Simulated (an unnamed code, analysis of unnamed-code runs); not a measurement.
# Ca_Al in AlN (P6_3mc), charge 0

How does the lattice of AlN (P6_3mc) respond to Ca_Al at charge 0, and which states lie at the filling edge? The model is a cell of 72 host atoms with 1 Al taken out and 1 Ca put in.

Method: plane-wave PAW DFT, PBE; relaxation and single points of a defect supercell, in the unnamed code.

## Step 1: The structure

The cell holds 72 atoms: 35 Al, 36 N and 1 Ca. Cell: a = 9.389 Å, b = 9.389 Å, c = 10.035 Å, α = 90.0°, β = 90.0°, γ = 120.0°. It derives from AlN (space group P6_3mc). Nearest the centre at fractional (0.444, 0.556, 0.500): Ca34 at 0.00 Å, N11 at 1.90 Å, N43 at 1.90 Å, N35 at 1.90 Å, N40 at 1.91 Å, Al13 at 3.09 Å, Al9 at 3.09 Å, Al41 at 3.09 Å.

As a file:

```xyz
72
Lattice="9.3893 0.0000 0.0000 -4.6946 8.1313 0.0000 0.0000 0.0000 10.0348" Properties=species:S:1:pos:R:3 pbc="T T T"
Al    1.5649    0.9035    2.5049
Al    0.0000    1.8070    5.0136
N     1.5649    0.9035    4.4192
N     0.0000    1.8070    1.9104
Al    1.5649    0.9035    7.5223
Al    0.0000    1.8070   10.0310
N     1.5649    0.9035    9.4366
N     0.0000    1.8070    6.9279
Al    0.0000    3.6139    2.5049
Al   -1.5649    4.5174    5.0136
N     0.0000    3.6139    4.4192
N    -1.5649    4.5174    1.9104
Al    0.0000    3.6139    7.5223
Al   -1.5649    4.5174   10.0310
N     0.0000    3.6139    9.4366
N    -1.5649    4.5174    6.9279
Al   -1.5649    6.3244    2.5049
Al   -3.1298    7.2279    5.0136
N    -1.5649    6.3244    4.4192
N    -3.1298    7.2279    1.9104
Al   -1.5649    6.3244    7.5223
Al   -3.1298    7.2279   10.0310
N    -1.5649    6.3244    9.4366
N    -3.1298    7.2279    6.9279
Al    4.6946    0.9035    2.5049
Al    3.1298    1.8070    5.0136
N     4.6946    0.9035    4.4192
N     3.1298    1.8070    1.9104
Al    4.6946    0.9035    7.5223
Al    3.1298    1.8070   10.0310
N     4.6946    0.9035    9.4366
N     3.1298    1.8070    6.9279
Al    3.1298    3.6139    2.5049
Ca    1.5649    4.5174    5.0136
N     3.1298    3.6139    4.4192
N     1.5649    4.5174    1.9104
Al    3.1298    3.6139    7.5223
Al    1.5649    4.5174   10.0310
N     3.1298    3.6139    9.4366
N     1.5649    4.5174    6.9279
Al    1.5649    6.3244    2.5049
Al    0.0000    7.2279    5.0136
N     1.5649    6.3244    4.4192
N     0.0000    7.2279    1.9104
Al    1.5649    6.3244    7.5223
Al    0.0000    7.2279   10.0310
N     1.5649    6.3244    9.4366
N     0.0000    7.2279    6.9279
Al    7.8244    0.9035    2.5049
Al    6.2595    1.8070    5.0136
N     7.8244    0.9035    4.4192
N     6.2595    1.8070    1.9104
Al    7.8244    0.9035    7.5223
Al    6.2595    1.8070   10.0310
N     7.8244    0.9035    9.4366
N     6.2595    1.8070    6.9279
Al    6.2595    3.6139    2.5049
Al    4.6946    4.5174    5.0136
N     6.2595    3.6139    4.4192
N     4.6946    4.5174    1.9104
Al    6.2595    3.6139    7.5223
Al    4.6946    4.5174   10.0310
N     6.2595    3.6139    9.4366
N     4.6946    4.5174    6.9279
Al    4.6946    6.3244    2.5049
Al    3.1298    7.2279    5.0136
N     4.6946    6.3244    4.4192
N     3.1298    7.2279    1.9104
Al    4.6946    6.3244    7.5223
Al    3.1298    7.2279   10.0310
N     4.6946    6.3244    9.4366
N     3.1298    7.2279    6.9279
```

Screening for the image-charge correction: ε∞ = (4.49, 4.49, 4.72), ε0 = (8.15, 8.15, 9.65), computed on the host (DFPT, PBEsol, on the r2SCAN cell), and a cell off the functional's own equilibrium shifts the ionic part.

The cell's shortest repeat is 9.4 Å.

The total moment is held at 1 μB.

## Step 2: Relaxing the atoms, PBE

Each atom starts 0.05 Å or so off its site in a random direction: a symmetric start keeps its symmetry, and would miss off-centre moves and Jahn–Teller distortions. Forces are taken at the zone centre alone. The electron count is odd, so at least one spin is unpaired; this run locks the moment at 1 μB.

Contents of q0_M1.relax_smeared/input.yaml:

```yaml
crystal:
  lattice:
    - [3.12975696, 3.0e-08, 0.0]
    - [-1.5648785, 2.71044902, 0.0]
    - [0.0, 0.0, 5.0174033]
  atoms:
    - { symbol: Al, position: [0.66666667, 0.33333333, 0.49923537] }
    - { symbol: Al, position: [0.33333333, 0.66666667, 0.99923537] }
    - { symbol: "N", position: [0.66666667, 0.33333333, 0.88076463] }
    - { symbol: "N", position: [0.33333333, 0.66666667, 0.38076463] }
  supercell: [3, 3, 2]
  defects: [{ substitution: { at: 33, symbol: Ca } }]
basis:
  ecutwfc: 420
  xc_grid: 2
hamiltonian:
  xc: pbe
  pseudopotentials: { kind: paw, paw: { folder: soft_1 } }
kpoints:
  mp_grid: { grid: [1, 1, 1] }
magnetization:
  spin_polarized: true
  initial_magnetization: 1
  spin_locking: { lock_magnetization: hard }
scf:
  occupations: { method: fermi_dirac, width: 0.01 }
  max_iter: 60
output:
  forces: true
  charged_corrections: { epsilon: [4.49, 4.49, 4.72], static_epsilon: [8.15, 8.15, 9.65] }
relax:
  f_tol: 0.01
  max_steps: 80
  random_displacement: { amplitude: 0.05, seed: 9860 }
checkpoint:
  write: "../q0_M1.relax_smeared.run"
  compress: false
  write_wavefunctions: true
  write_every: 100000
```

Launch:

```
$ dft run input.yaml --threads 4 --pin off --max-ram 7536MiB --backend cpu --events-out ev --progress --plain --runs-dir out
```

Numbers of over 12 decimals in the logs are rounded to 6 here.

What it wrote:

```text
[... repeated set-up lines and file paths are left out, and long positions are rounded to six places ...]
Engine: dft, aarch64-unknown-linux-gnu
Pseudopotentials: kind: paw
Pseudopotential: Al, paw, valence charge 3, recommended cutoff 420 eV (normal), soft_1/Al.paw
Pseudopotential: N, paw, valence charge 5, recommended cutoff 420 eV (normal), soft_1/N.paw
Pseudopotential: Ca, paw, valence charge 10, recommended cutoff 420 eV (normal), soft_1/Ca.paw
Functional definition: PBE
  parameter kappa = 0.804
  parameter beta = 0.066725
  exchange = pbe_x(kappa = kappa, mu = beta*pi^2/3)
  correlation = pbe_c(beta = beta)
Crystal: 72 atoms, lattice volume = 766.132 Å³
Basis set: ecut = 420 eV, 14913 PW (Γ), exchange–correlation on 128×128×144 points (8 copies of the dense FFT grid, shifted against one another)
Bands: 220, of which v1, the nominal top of the filled ones, is band 148 counted from 1 (147 counted from 0)
Symmetry: 1 space group operations
k-points: 1
Non-local potential: Al, projectors of the file, l = 0: 2, l = 1: 2, l = 2: 1
Non-local potential: N, projectors of the file, l = 0: 2, l = 1: 2, l = 2: 1
Non-local potential: Ca, projectors of the file, l = 0: 3, l = 1: 2, l = 2: 2
PAW form: soft (Blöchl's): semilocal exchange-correlation on the pseudo side does not see the compensation charge
PAW one-centre angular grid: Al, 110 points (default); XC on 64 Gauss nodes
PAW one-centre angular grid: N, 110 points (default); XC on 64 Gauss nodes
PAW one-centre angular grid: Ca, 110 points (default); XC on 64 Gauss nodes
Initial density: superposition of atomic densities (chi_scale 0.1, normalization cell, long waves kept (reshape's long-wave potential 0.28 eV rms))
Starting moments: Σ|m| = 1 μB on 72 of 72 sites
Initial wavefunctions: pseudopotential atomic-orbital guess
Functional: x = pbe(κ = 0.804, μ = 0.219515), c = pbe(β = 0.066725)
SCF iter   1: F=—  HF=-34600.982278 eV  |F-HF|=—  |Δ(HF+E_count)|=         —  Δρ=6.96e-2 (↑6.96e-2 ↓6.85e-2)  dr2=2.07e2  dr2_m=5.46e-2  M=1.000 μB ∫|m|=1.008 μB  β_m=0.30  ethr=3.10e-3  ⟨swp⟩=7.5  Hψ=2243  notcnv=0  defer=61
preconditioner: auto → Resta (q_TF=auto, 2.327 Å⁻¹)  ε∞=3.8  [insulator: Δε(μ)=0.090 eV  Ē_g=13.617 eV  σ=0.010 eV  W_gap=0.98  n_scr=162 (ndim 8)  ℏωp=22.7 eV  f_vac=0.000  D(μ)=2.12/eV (n_scr^D=2)  ε∞_Penn≈3.8]
spin=Collinear: Resta preconditioning applied to the charge; magnetization (m = ρ↑ − ρ↓) channel mixes plain (no charge-response kernel on spin).
SCF iter   2: F=—  HF=-34554.604400 eV  |F-HF|=—  |Δ(HF+E_count)|=    4.64e1  Δρ=3.46e-2 (↑3.46e-2 ↓3.39e-2)  dr2=5.65e1  dr2_m=1.48e-2  M=1.000 μB ∫|m|=1.043 μB  β_m=0.44  ethr=3.10e-3  ⟨swp⟩=3.5  Hψ=821  notcnv=0  defer=134
SCF iter   3: F=—  HF=-34539.846568 eV  |F-HF|=—  |Δ(HF+E_count)|=    1.48e1  Δρ=1.78e-2 (↑1.40e-2 ↓1.78e-2)  dr2=4.67e0  dr2_m=1.86e-1  M=1.000 μB ∫|m|=1.154 μB  β_m=0.60  ethr=3.10e-3  ⟨swp⟩=3.5  Hψ=821  notcnv=0  defer=134
SCF iter   4: F=—  HF=-34539.545068 eV  |F-HF|=—  |Δ(HF+E_count)|=   3.01e-1  Δρ=1.35e-2 (↑7.71e-3 ↓1.35e-2)  dr2=3.06e0  dr2_m=2.07e-1  M=1.000 μB ∫|m|=1.110 μB  β_m=0.65  ethr=1.58e-3  ⟨swp⟩=2.0  Hψ=774  notcnv=0  defer=134
SCF iter   5: F=—  HF=-34539.807183 eV  |F-HF|=—  |Δ(HF+E_count)|=   2.62e-1  Δρ=1.21e-2 (↑5.12e-3 ↓1.21e-2)  dr2=2.76e0  dr2_m=1.44e-1  M=1.000 μB ∫|m|=1.109 μB  β_m=0.51  ethr=1.04e-3  ⟨swp⟩=2.5  Hψ=712  notcnv=0  defer=134
SCF iter   6: F=—  HF=-34539.484670 eV  |F-HF|=—  |Δ(HF+E_count)|=   3.23e-1  Δρ=1.28e-2 (↑1.55e-3 ↓1.28e-2)  dr2=2.32e0  dr2_m=2.65e-1  M=1.000 μB ∫|m|=1.132 μB  β_m=0.41  ethr=9.35e-4  ⟨swp⟩=2.0  Hψ=538  notcnv=0  defer=134
SCF iter   7: F=—  HF=-34539.406438 eV  |F-HF|=—  |Δ(HF+E_count)|=   7.82e-2  Δρ=5.98e-3 (↑1.42e-3 ↓5.98e-3)  dr2=4.71e-1  dr2_m=5.64e-2  M=1.000 μB ∫|m|=1.098 μB  β_m=0.43  ethr=7.87e-4  ⟨swp⟩=1.5  Hψ=407  notcnv=0  defer=134
SCF iter   8: F=—  HF=-34539.391497 eV  |F-HF|=—  |Δ(HF+E_count)|=   1.49e-2  Δρ=5.32e-3 (↑9.15e-4 ↓5.32e-3)  dr2=3.69e-1  dr2_m=4.52e-2  M=1.000 μB ∫|m|=1.090 μB  β_m=0.35  ethr=1.60e-4  ⟨swp⟩=2.0  Hψ=410  notcnv=0  defer=134
SCF iter   9: F=—  HF=-34539.397385 eV  |F-HF|=—  |Δ(HF+E_count)|=   5.89e-3  Δρ=6.40e-3 (↑7.85e-4 ↓6.40e-3)  dr2=5.48e-1  dr2_m=6.25e-2  M=1.000 μB ∫|m|=1.085 μB  β_m=0.30  ethr=1.25e-4  ⟨swp⟩=2.0  Hψ=345  notcnv=0  defer=134
SCF iter  10: F=—  HF=-34539.387126 eV  |F-HF|=—  |Δ(HF+E_count)|=   1.03e-2  Δρ=3.13e-3 (↑4.63e-4 ↓3.13e-3)  dr2=1.09e-1  dr2_m=1.80e-2  M=1.000 μB ∫|m|=1.086 μB  β_m=0.38  ethr=1.25e-4  ⟨swp⟩=1.5  Hψ=308  notcnv=0  defer=134
SCF iter  11: F=—  HF=-34539.387698 eV  |F-HF|=—  |Δ(HF+E_count)|=   5.72e-4  Δρ=8.05e-4 (↑2.53e-4 ↓8.05e-4)  dr2=6.92e-3  dr2_m=1.33e-3  M=1.000 μB ∫|m|=1.080 μB  β_m=0.36  ethr=3.71e-5  ⟨swp⟩=1.5  Hψ=407  notcnv=0  defer=134
SCF iter  12: F=—  HF=-34539.388578 eV  |F-HF|=—  |Δ(HF+E_count)|=   8.80e-4  Δρ=1.13e-3 (↑1.38e-4 ↓1.13e-3)  dr2=1.44e-2  dr2_m=2.30e-3  M=1.000 μB ∫|m|=1.080 μB  β_m=0.36  ethr=2.35e-6  ⟨swp⟩=2.0  Hψ=412  notcnv=0  defer=134
SCF iter  13: F=—  HF=-34539.388669 eV  |F-HF|=—  |Δ(HF+E_count)|=   9.17e-5  Δρ=6.93e-4 (↑7.10e-5 ↓6.93e-4)  dr2=5.63e-3  dr2_m=8.85e-4  M=1.000 μB ∫|m|=1.080 μB  β_m=0.42  ethr=2.35e-6  ⟨swp⟩=1.0  Hψ=306  notcnv=0  defer=134
SCF iter  14: F=—  HF=-34539.388657 eV  |F-HF|=—  |Δ(HF+E_count)|=   1.21e-5  Δρ=3.42e-4 (↑2.13e-5 ↓3.42e-4)  dr2=1.34e-3  dr2_m=2.12e-4  M=1.000 μB ∫|m|=1.080 μB  β_m=0.52  ethr=1.91e-6  ⟨swp⟩=1.0  Hψ=306  notcnv=0  defer=134
SCF iter  15: F=—  HF=-34539.389403 eV  |F-HF|=—  |Δ(HF+E_count)|=   7.46e-4  Δρ=6.34e-5 (↑7.09e-6 ↓6.34e-5)  dr2=4.77e-5  dr2_m=7.54e-6  M=1.000 μB ∫|m|=1.080 μB  β_m=0.66  ethr=4.55e-7  ⟨swp⟩=1.5  Hψ=307  notcnv=0  defer=134
SCF iter  16: F=—  HF=-34539.389403 eV  |F-HF|=—  |Δ(HF+E_count)|=   2.04e-7  Δρ=3.76e-5 (↑5.34e-6 ↓3.76e-5)  dr2=1.75e-5  dr2_m=2.41e-6  M=1.000 μB ∫|m|=1.080 μB  β_m=0.53  ethr=1.62e-8  ⟨swp⟩=1.5  Hψ=309  notcnv=0  defer=134
SCF iter  17: F=—  HF=-34539.389403 eV  |F-HF|=—  |Δ(HF+E_count)|=   3.27e-7  Δρ=1.59e-5 (↑1.62e-6 ↓1.59e-5)  dr2=2.57e-6  dr2_m=4.69e-7  M=1.000 μB ∫|m|=1.080 μB  β_m=0.52  ethr=5.92e-9  ⟨swp⟩=2.0  Hψ=309  notcnv=0  defer=134
SCF iter  18: F=—  HF=-34539.389403 eV  |F-HF|=—  |Δ(HF+E_count)|=   4.13e-8  Δρ=6.48e-6 (↑8.32e-7 ↓6.48e-6)  dr2=4.18e-7  dr2_m=8.42e-8  M=1.000 μB ∫|m|=1.080 μB  β_m=0.76  ethr=8.47e-10  ⟨swp⟩=2.5  Hψ=775  notcnv=0
SCF iter  19: F=—  HF=-34539.389403 eV  |F-HF|=—  |Δ(HF+E_count)|=   4.79e-9  Δρ=2.61e-6 (↑4.51e-7 ↓2.61e-6)  dr2=8.72e-8  dr2_m=1.18e-8  M=1.000 μB ∫|m|=1.080 μB  β_m=0.72  ethr=1.42e-10  ⟨swp⟩=2.0  Hψ=743  notcnv=0
[...]
relax step   5: F+E_penalty+E_count = -34545.44049183 eV  Δ(F+E_penalty+E_count) = -2.553e-2 eV  max|allowed force component| = 4.397e-2 eV/Å  Δτ_max = 0.0277 Å  (15 SCF iters, accepted)
relax step   6: F+E_penalty+E_count = -34545.44180241 eV  Δ(F+E_penalty+E_count) = -1.311e-3 eV  max|allowed force component| = 5.546e-2 eV/Å  Δτ_max = 0.0084 Å  (13 SCF iters, dr2 threshold 1.21e-7 eV, accepted)
relax step   7: F+E_penalty+E_count = -34545.44311597 eV  Δ(F+E_penalty+E_count) = -1.314e-3 eV  max|allowed force component| = 8.010e-2 eV/Å  Δτ_max = 0.0383 Å  (10 SCF iters, dr2 threshold 1.92e-7 eV, accepted)
relax step   8: F+E_penalty+E_count = -34545.44453846 eV  Δ(F+E_penalty+E_count) = -1.422e-3 eV  max|allowed force component| = 4.155e-2 eV/Å  Δτ_max = 0.0188 Å  (9 SCF iters, dr2 threshold 6.42e-6 eV, accepted)
relax step   9: F+E_penalty+E_count = -34545.44526754 eV  Δ(F+E_penalty+E_count) = -7.291e-4 eV  max|allowed force component| = 2.155e-2 eV/Å  Δτ_max = 0.0076 Å  (8 SCF iters, dr2 threshold 4.64e-7 eV, accepted)
relax step  10: F+E_penalty+E_count = -34545.44547083 eV  Δ(F+E_penalty+E_count) = -2.033e-4 eV  max|allowed force component| = 1.522e-2 eV/Å  Δτ_max = 0.0097 Å  (8 SCF iters, dr2 threshold 1.25e-7 eV, accepted)
SCF iter   1: F=—  HF=-34545.444822 eV  |F-HF|=—  |Δ(HF+E_count)|=         —  Δρ=1.62e-4 (↑7.71e-5 ↓1.62e-4)  dr2=4.15e-4  dr2_m=4.25e-5  M=1.000 μB ∫|m|=1.113 μB  β_m=0.30  ethr=9.84e-7  ⟨swp⟩=5.0  Hψ=1033  notcnv=0  defer=132
SCF iter   2: F=—  HF=-34545.444812 eV  |F-HF|=—  |Δ(HF+E_count)|=   9.64e-6  Δρ=1.95e-4 (↑5.88e-5 ↓1.95e-4)  dr2=6.24e-4  dr2_m=5.55e-5  M=1.000 μB ∫|m|=1.113 μB  β_m=0.25  ethr=1.41e-7  ⟨swp⟩=1.5  Hψ=507  notcnv=0  defer=132
SCF iter   3: F=—  HF=-34545.444793 eV  |F-HF|=—  |Δ(HF+E_count)|=   1.92e-5  Δρ=8.93e-5 (↑4.85e-5 ↓8.93e-5)  dr2=1.22e-4  dr2_m=1.39e-5  M=1.000 μB ∫|m|=1.113 μB  β_m=0.31  ethr=1.41e-7  ⟨swp⟩=1.5  Hψ=311  notcnv=0  defer=132
SCF iter   4: F=—  HF=-34545.444787 eV  |F-HF|=—  |Δ(HF+E_count)|=   6.30e-6  Δρ=2.87e-5 (↑1.92e-5 ↓2.87e-5)  dr2=9.75e-6  dr2_m=1.83e-6  M=1.000 μB ∫|m|=1.113 μB  β_m=0.40  ethr=4.13e-8  ⟨swp⟩=2.0  Hψ=601  notcnv=0  defer=132
SCF iter   5: F=—  HF=-34545.445567 eV  |F-HF|=—  |Δ(HF+E_count)|=   7.80e-4  Δρ=1.40e-5 (↑6.54e-6 ↓1.40e-5)  dr2=2.41e-6  dr2_m=4.20e-7  M=1.000 μB ∫|m|=1.113 μB  β_m=0.51  ethr=3.31e-9  ⟨swp⟩=2.5  Hψ=602  notcnv=0  defer=132
iter 6 did not close the SCF: its close was put off for a magnetic moment that had not settled (scf_convergence_deferred on its scf_iter line)
SCF iter   6: F=-34545.445567 eV  HF=-34545.445567 eV  |F-HF|=1.11e-8  |Δ(HF+E_count)|=   1.08e-7  Δρ=2.40e-6 (↑1.52e-6 ↓2.40e-6)  dr2=6.03e-8  dr2_m=1.61e-8  M=1.000 μB ∫|m|=1.113 μB  β_m=0.58  ethr=3.39e-11  ⟨swp⟩=2.0  Hψ=1343  notcnv=0
iter 7 did not close the SCF: its close was put off for a magnetic moment that had not settled (scf_convergence_deferred on its scf_iter line)
SCF iter   7: F=-34545.445567 eV  HF=-34545.445567 eV  |F-HF|=9.31e-9  |Δ(HF+E_count)|=   1.75e-8  Δρ=1.08e-6 (↑7.71e-7 ↓1.08e-6)  dr2=1.83e-8  dr2_m=2.16e-9  M=1.000 μB ∫|m|=1.113 μB  β_m=0.62  ethr=2.04e-11  ⟨swp⟩=1.5  Hψ=1049  notcnv=0
SCF iter   8: F=-34545.445567 eV  HF=-34545.445567 eV  |F-HF|=9.17e-10  |Δ(HF+E_count)|=   2.04e-9  Δρ=3.89e-7 (↑2.03e-7 ↓3.89e-7)  dr2=2.10e-9  dr2_m=2.98e-10  M=1.000 μB ∫|m|=1.113 μB  ethr=6.19e-12  ⟨swp⟩=1.0  Hψ=1010  notcnv=0
SCF 11 converged in 8 iterations: F = -34545.445567 eV  dr2 = 2.10e-9
relax step  11: F+E_penalty+E_count = -34545.44556731 eV  Δ(F+E_penalty+E_count) = -9.647e-5 eV  max|allowed force component| = 4.090e-3 eV/Å  Δτ_max = 0.0035 Å  (8 SCF iters, accepted)
NSCF: frozen V_eff on 1 k-points
the band table was solved once a step of the walk had ended and its energy, with any forces and stress, was formed, with the checks that follow a solve (2174 applications of the Hamiltonian). They found nothing against the state; [...]
SCF converged after 8 iterations
Stability checked in part: among states of this total moment the steps that led to this state did not find it unstable. No probe was made; neither looks for a lower state of another moment (fixed_total_moment; see scf.lower_state_search)
Magnetization: 1.0000 μB (148.0000 up, 147.0000 down)
Absolute magnetization: 1.1173 μB (∫|ρ↑−ρ↓|, with the PAW one-centre terms)
Spin contamination: 0.0035 ħ² per cell (⟨S²⟩ above its minimum at these occupations)
Per-site moments (μB) at R_I (Å): [(-2.2817692214625957e-5, 0.780486), (-0.000139101, 0.767518), (0.000989317, 0.785035), [... 69 left out ...]
Free energy (F): -34545.445567 eV
Harris-Foulkes:  -34545.445567 eV  (|F-HF|=9.17e-10)
Internal energy: -34545.444825 eV  (E = F + TS)
E sigma→0 (E₀):  -34545.445196 eV
Entropy (-TS):   -0.000742 eV (-0.010 meV/atom)
Fermi energy:    7.457613 (↑ 9.241238, ↓ 7.457612) eV
--- Per-component energies (eV) ---
  E_band       = 427.797142
  E_kinetic    = 5874.502954
  E_local      = -8388.953380  (includes V_loc(G=0)·N_el)
  E_nonlocal   = 1680.234118
  E_hartree    = 3087.890595
  E_xc         = -3654.065706
  E_vxc        = -3978.752042  (∫ρ·V_xc dr)
  E_paw        = -21918.031398  (= ΣΔE_a)
  E_vpaw       = -935.046700  (= ΣTr[D̂ρ^β])
  E_aug_tail   = 0.031357  (compensation charges beyond the density's cutoff)
  E_ewald      = -11227.053365
  E_smearing   = -0.000742  (= −TS)
  E_closure    = 0.000000  (closes the sum)
  Σ components = -34545.445567   (vs F -34545.445567, Δ=0.00e0)
--- Forces (eV/Å), atoms counted from 1 ---
  atom   1  Al    -0.00081718     0.00073321    -0.00083661
  atom   2  Al    -0.00400487     0.00049687    -0.00233257
  [... 6 atoms left out ...]
  atom   9  Al    -0.00189800    -0.00163941     0.00149164
  [... 1 atom left out ...]
  atom  11  N      0.00375489     0.00287566     0.00062052
  [... 1 atom left out ...]
  atom  13  Al     0.00023083     0.00023484     0.00012141
  [... 19 atoms left out ...]
  atom  33  Al    -0.00048338    -0.00059799    -0.00318176
  atom  34  Ca     0.00150418    -0.00069859     0.00062381
  atom  35  N      0.00270094    -0.00409027    -0.00013783
  [... 4 atoms left out ...]
  atom  40  N      0.00031526     0.00003755    -0.00165581
  atom  41  Al     0.00007121     0.00039368    -0.00099152
  [... 1 atom left out ...]
  atom  43  N     -0.00341806    -0.00227898    -0.00065029
  [... 1 atom left out ...]
  atom  45  Al     0.00026204     0.00011217     0.00198586
  [... 27 atoms left out ...]
  max |Σ_I F_I| component: 4.62e-5 eV/Å
--- Band table (eV) ---
  k-point 0 ↑: bands = ["-30.2646", "-11.7698", "-11.6511", "-11.5223", [... 212 left out ...] "17.4316", "17.5446", "17.5472", "17.5607"]
  k-point 0 ↓: bands = ["-30.2194", "-11.6660", "-11.5939", "-11.5068", [... 212 left out ...] "17.5015", "17.5504", "17.5627", "17.6027"]
--- Relaxed structure (11 steps of the walk, 10 accepted, 0 SCFs on fresh bases) ---
  F+E_penalty+E_count = -34545.44556731 eV   max|allowed force component| = 4.090e-3 eV/Å
  atoms:
    - { symbol: Al, position: [0.222441, 0.112105, 0.249467] }
    - { symbol: Al, position: [0.103157, 0.216521, 0.501825] }
    [... 6 atoms left out ...]
    - { symbol: Al, position: [0.213911, 0.441258, 0.241321] }
    [... 1 atom left out ...]
    - { symbol: N, position: [0.178666, 0.426191, 0.428987] }
    [... 1 atom left out ...]
    - { symbol: Al, position: [0.221738, 0.445055, 0.757122] }
    [... 19 atoms left out ...]
    - { symbol: Al, position: [0.559980, 0.441408, 0.241851] }
    - { symbol: Ca, position: [0.437118, 0.542778, 0.490352] }
    - { symbol: N, position: [0.579715, 0.427094, 0.429254] }
    [... 4 atoms left out ...]
    - { symbol: N, position: [0.443628, 0.554646, 0.716943] }
    - { symbol: Al, position: [0.557858, 0.782935, 0.248185] }
    [... 1 atom left out ...]
    - { symbol: N, position: [0.567518, 0.801918, 0.433080] }
    [... 1 atom left out ...]
    - { symbol: Al, position: [0.555212, 0.777632, 0.754915] }
    [... 27 atoms left out ...]
```

The job ended after 2.2 min (4 threads of Arm Neoverse V1, shared host; peak memory 1.3 GiB).

Step by step:

```tsv
step	energy less that of the first step (eV)	largest force component (eV/Å)
1	0.0000	7.3329
2	-4.5494	2.9702
3	-6.0256	0.2102
4	-5.9023	0.7716
5	-6.0511	0.0440
6	-6.0524	0.0555
7	-6.0537	0.0801
8	-6.0551	0.0415
9	-6.0559	0.0216
10	-6.0561	0.0152
11	-6.0562	0.0041
```

Relaxation step 4 was tried and not accepted.

The atoms that moved most (Å, from the sites as typed, ahead of the random displacement, the mean shift of all atoms taken out):

```tsv
atom	dx	dy	dz	length
N11	-0.320	-0.149	-0.121	0.373
N35	0.311	-0.141	-0.118	0.362
N40	0.000	-0.008	0.260	0.260
N43	0.002	0.196	-0.080	0.212
Ca34	-0.006	-0.104	-0.099	0.144
Al9	-0.060	-0.026	-0.090	0.111
Al33	0.059	-0.025	-0.084	0.106
N15	-0.026	-0.010	0.069	0.074
```

The largest force component ends at 0.0041 eV/Å, within the tolerance of 0.01 eV/Å. The energy fell by 6.06 eV, counted from the randomly displaced start.

Neighbours of Ca34 at the end:

```tsv
atom	distance (Å)
N43	2.184
N35	2.191
N11	2.193
N40	2.276
N36	2.941
Al9	3.090
Al33	3.091
Al2	3.102
Al26	3.105
Al41	3.118
```

(Part 1 of 2 ends here.)

[Logs are printed without paths, hosts, clocks, repeated set-up lines and the standing remarks that a program may print on its own settings, such as how far it seeks lower states.]

[Hosts, paths, dates, database ids (printed as entryN), source tags and the programs' standing remarks are cut or masked in the printed files.]

[A defect's name tells the site on which it was built; relaxed atoms can leave that site.]

[For some hosts the program warned that the k-mesh of the response run may be too coarse for force constants and the static dielectric constant; such warnings are not shown here.]
